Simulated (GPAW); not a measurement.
# Core-hole calculation of the Al K edge in AlP (F-43m), part 2 of 2

How does the Al K edge of AlP (F-43m) move when the bonds are compressed or stretched?

GPAW 26.7.0; X-ray absorption from dipole matrix elements to empty bands, plane-wave PAW LDA.

So far. Step 8 (Spectrum with FCH, Al atom 2): The scaled spectrum changes by 4 % r.m.s. The highest intensity below 16 eV goes from 3.2 eV (2.28) to 3.3 eV (2.20). Step 10 (Spectrum with FCH, Al atom 2): Against the first run the r.m.s. difference is 3 %. The highest intensity below 16 eV goes from 3.2 eV (2.28) to 3.1 eV (2.37).

The database entry behind the starting cell differs from later determinations by our own check (0.1 to 0.3 % short, probably kX units), so it need not match the best structure at ambient conditions.

### Step 12. Spectrum with FCH, Al atom 2

Changed against the first core-hole run: volume scale from 1 to 1.06.

xas.py reads:

```python
import numpy as np
from ase import Atoms
from ase.parallel import parprint, paropen
from gpaw import GPAW, PW, FermiDirac, Mixer, MixerDif, setup_paths
from gpaw.test import gen
setup_paths.insert(0, '.')
gen('Al', name='fch1s', xcname='LDA', corehole=(1, 0, 1), write_xml=True)
from gpaw.mpi import world
world.barrier()

atoms = Atoms('P4Al4',
    cell=[[0, -5.5579095, 0],
     [-5.5579095, 0, 0],
     [0, 0, -5.5579095]],
    scaled_positions=[[0.25, 0.25, 0.25],
     [0.75, 0.25, 0.75],
     [0.25, 0.75, 0.75],
     [0.75, 0.75, 0.25],
     [0, 0, 0],
     [0.5, 0, 0.5],
     [0, 0.5, 0.5],
     [0.5, 0.5, 0]],
    pbc=True)
atoms.calc = calc = GPAW(legacy_gpaw=True, mode=PW(430, force_complex_dtype=True), xc='LDA', setups={4: 'fch1s'},
    kpts={'size': (3, 3, 3), 'gamma': True}, occupations=FermiDirac(0.02),
    charge=0, mixer=Mixer(0.1, 5, 50), maxiter=150,
    convergence={'density': 0.0001, 'eigenstates': 1e-6}, txt='scf.txt')
energy = atoms.get_potential_energy() + calc.get_reference_energy()
ef = calc.get_fermi_level()
out = dict(energy=energy, fermi=ef, forces=atoms.get_forces().tolist())
parprint(f'all-electron energy {energy:.4f} eV, Fermi level {ef:.4f} eV')
ev = np.array([[calc.get_eigenvalues(k, s) for k in range(len(calc.get_ibz_k_points()))] for s in range(calc.get_number_of_spins())])
out['homo'], out['lumo'], out['counts'] = ev[ev < ef].max(), ev[ev > ef].min(), sorted(set((ev < ef).sum((0, 2)).tolist()))
out['filled'] = (ev[:, 0] < ef).sum(1).tolist()

from ase.units import Ha
from gpaw.xas import dipole_matrix_elements
nb = int(calc.get_number_of_electrons() / 2) + 105
top, nb = nb, nb + 8 + nb // 12
nscf = calc.fixed_density(kpts={'size': (5, 5, 5), 'gamma': True}, nbands=nb,
    convergence={'bands': top, 'eigenstates': 5e-3}, maxiter=60, txt='nscf.txt')
cell = atoms.cell.array
ops = [cell.T @ U.T @ np.linalg.inv(cell.T) for U in nscf.wfs.kd.symmetry.op_scc]
filled = [16]  # bands filled in the ground state, by spin
E = np.arange(-6, 34, 0.1)
fwhm = np.interp(E, [4, 25], [0.9, 3.5])
Y, X, zero, highest = 0, 0, 1e9, 1e9
for spin in range(nscf.get_number_of_spins()):
    wfs = nscf.wfs
    mine = wfs.bd.get_slice()  # this rank's bands
    A = dipole_matrix_elements(wfs.setups[4])
    eps = np.zeros((wfs.kd.nibzkpts, nb))
    d = np.zeros((3, A.shape[1], wfs.kd.nibzkpts, nb), complex)
    for kpt in wfs.kpt_u:
        if kpt.s == spin and 4 in kpt.P_ani:
            eps[kpt.k, mine] = kpt.eps_n * Ha
            d[:, :, kpt.k, mine] = (kpt.weight * wfs.nspins / 2) ** 0.5 * np.inner(A, kpt.P_ani[4])
    world.sum(eps)
    world.sum(d)
    T = np.einsum('amkn,bmkn->abkn', d, d.conj()).real
    T = sum(np.einsum('ai,ijkn,bj->abkn', R, T, R) for R in ops) / len(ops)
    empty = np.ones_like(eps, bool) & (np.arange(nb) >= filled[spin])
    zero, highest = min(zero, eps[empty].min()), min(highest, eps[:, top - 1].min())
    lines = [(eps, T, empty)] if spin == 0 else lines + [(eps, T, empty)]
for eps, T, empty in lines:
    f = np.einsum('aakn->akn', T).reshape(3, -1)
    x = eps.ravel() - zero
    w = np.interp(x, E, fwhm) / 2.35482
    g = np.exp(-0.5 * ((E[:, None] - x) / w) ** 2) / (w * (2 * np.pi) ** 0.5)
    Y = Y + (f * empty.ravel()) @ g.T
    X = X + (f * ~empty.ravel()) @ g.T
out.update(E=E.round(2).tolist(), xas=Y.tolist(), xes=X.tolist(), zero=zero, valid=highest - zero, nk=len(eps), nb=nb)
for i in range(0, len(E), 10):
    parprint(f'{E[i]:7.2f}', *(f'{v:10.3e}' for v in Y[:, i]))
import json
with paropen('out.json', 'w') as f:
    json.dump(out, f)
```

Run with:

```
OMP_NUM_THREADS=1 mpirun -n 4 gpaw python xas.py
```

Wall time 25 s (4 MPI ranks of Arm Neoverse V1, shared host); peak memory 0.24 GiB; 100 s of CPU time.

```csv
E (eV),first run,this run
-2.0,0.00,0.00
-1.0,0.00,0.00
0.0,0.17,0.15
1.0,1.00,1.02
2.0,1.31,1.38
3.0,2.24,2.45
4.0,1.55,1.57
5.0,0.79,0.81
6.0,0.77,0.77
7.0,0.90,0.98
8.0,0.84,0.78
9.0,0.87,0.91
10.0,0.96,0.98
11.0,0.98,1.01
12.0,1.04,1.05
13.0,1.04,0.95
14.0,0.92,0.82
15.0,0.86,0.81
16.0,0.86,0.82
17.0,0.86,0.85
18.0,0.87,0.84
19.0,0.83,0.78
20.0,0.76,0.73
21.0,0.72,0.70
22.0,0.68,0.67
23.0,0.66,0.68
24.0,0.68,0.71
25.0,0.72,0.72
26.0,0.74,0.72
27.0,0.74,0.72
28.0,0.73,0.70
29.0,0.71,0.65
```

The scaled spectrum changes by 6 % r.m.s. The highest intensity below 16 eV goes from 3.2 eV (2.28) to 3.1 eV (2.46).

The photon energy of the zero moves by +0.07 eV.

### Step 13. The volumes side by side

```csv
volume,nearest distance (Å),shift of the zero (eV),maximum 1 (eV above own zero),maximum 2 (eV above own zero),maximum 3 (eV above own zero),maximum 4 (eV above own zero)
0.94,2.312,-0.22,3.4,5.8,7.8,13.4
0.97,2.337,-0.07,3.3,5.6,7.6,13.0
1,2.360,+0.00,3.2,5.6,7.4,12.6
1.03,2.384,+0.05,3.1,5.5,7.2,12.3
1.06,2.407,+0.07,3.1,5.5,7.1,12.0
```

The curves, each shifted by its zero's change so that they share one photon-energy axis, counted from the zero at V × 1:

```csv
E (eV),V × 0.94,V × 0.97,V × 1,V × 1.03,V × 1.06
-2.0,0.00,0.00,0.00,0.00,0.00
-1.0,0.00,0.00,0.00,0.00,0.00
0.0,0.25,0.21,0.17,0.14,0.12
1.0,0.99,1.00,1.00,0.98,0.96
2.0,1.33,1.31,1.31,1.32,1.34
3.0,2.08,2.15,2.24,2.32,2.41
4.0,1.44,1.49,1.55,1.60,1.65
5.0,0.79,0.79,0.79,0.80,0.81
6.0,0.77,0.77,0.77,0.78,0.79
7.0,0.80,0.85,0.90,0.94,0.96
8.0,0.92,0.88,0.84,0.81,0.79
9.0,0.82,0.84,0.87,0.88,0.90
10.0,0.96,0.96,0.96,0.97,0.98
11.0,0.96,0.97,0.98,1.00,1.01
12.0,1.01,1.02,1.04,1.05,1.05
13.0,1.07,1.06,1.04,1.01,0.96
14.0,1.03,0.98,0.92,0.87,0.82
15.0,0.94,0.89,0.86,0.83,0.80
16.0,0.92,0.89,0.86,0.84,0.82
17.0,0.90,0.87,0.86,0.85,0.84
18.0,0.90,0.88,0.87,0.86,0.85
19.0,0.89,0.86,0.83,0.81,0.78
20.0,0.82,0.79,0.76,0.75,0.73
21.0,0.76,0.74,0.72,0.71,0.70
22.0,0.71,0.69,0.68,0.67,0.67
23.0,0.66,0.66,0.66,0.67,0.68
24.0,0.65,0.66,0.68,0.70,0.71
25.0,0.69,0.71,0.72,0.73,0.72
26.0,0.75,0.75,0.74,0.73,0.72
27.0,0.77,0.75,0.74,0.73,0.72
28.0,0.76,0.74,0.73,0.72,0.71
29.0,0.75,0.73,0.71,0.68,0.66
```

### Step 14. What came out

```json
{
  "absorber and edge": "Al K, atom 2 of the ground-state input (counted from 1)",
  "surroundings": "4 P at 2.36 Å (tetrahedral, site symmetry -43m)",
  "highest intensity below 16 eV": "3.2 eV above the zero, height 2.28",
  "photon energy of the zero, with the added terms": "1550.4 eV (raw 1564.3 eV; LDA puts this hole about 7 eV below PBE, itself good to a few eV)"
}
```

In words: From V × 0.94 to V × 1.06 the nearest distance grows by 0.094 Å and the zero moves by +0.30 eV. Above their own zero, the maxima move from 3.4 to 3.1 eV, from 5.8 to 5.5 eV, from 7.8 to 7.1 eV and from 13.4 to 12.0 eV. The one highest in energy moves most, in the direction that the rule ΔE·R² ≈ constant for scattering resonances gives. The Al K edge of atom 2, with 4 P at 2.36 Å (tetrahedral, site symmetry -43m), has its highest intensity of the first 16 eV at 3.2 eV above the zero, near 1554 eV in photon energy (LDA puts this hole about 7 eV below PBE, itself good to a few eV), 2.3 times the mean level of the first 20 eV (Gaussian full width 0.9 eV up to 4 eV, rising linearly to 3.5 eV at 25 eV). The holes are only 5.5 Å apart, so the shape is probably not converged with cell size; no larger cell was run here. The mesh is coarse (0.23 Å⁻¹ between points), so small maxima may be mesh ripples. Lifetime broadening is put in by hand, and intensities beyond about 20 eV depend on it and on the partial waves; weight that the partial waves miss at high energy is lost. The structure is a published determination, not relaxed.

[Logs are printed without paths, hosts, clocks, repeated set-up lines and the standing remarks that a program may print on its own settings, such as how far it seeks lower states.]

[Hosts, paths, dates, database ids (printed as entryN), source tags and the programs' standing remarks are cut or masked in the printed files.]

[Lists of maxima count a maximum above −3 eV only where it reaches 4 % of the highest in the window and stands out from its surroundings by 2 % of it (1.5 % where it reaches 55 %); shoulders and weaker maxima are passed over, and of the rest the first, up to two pre-edge ones and the few strongest are named.]
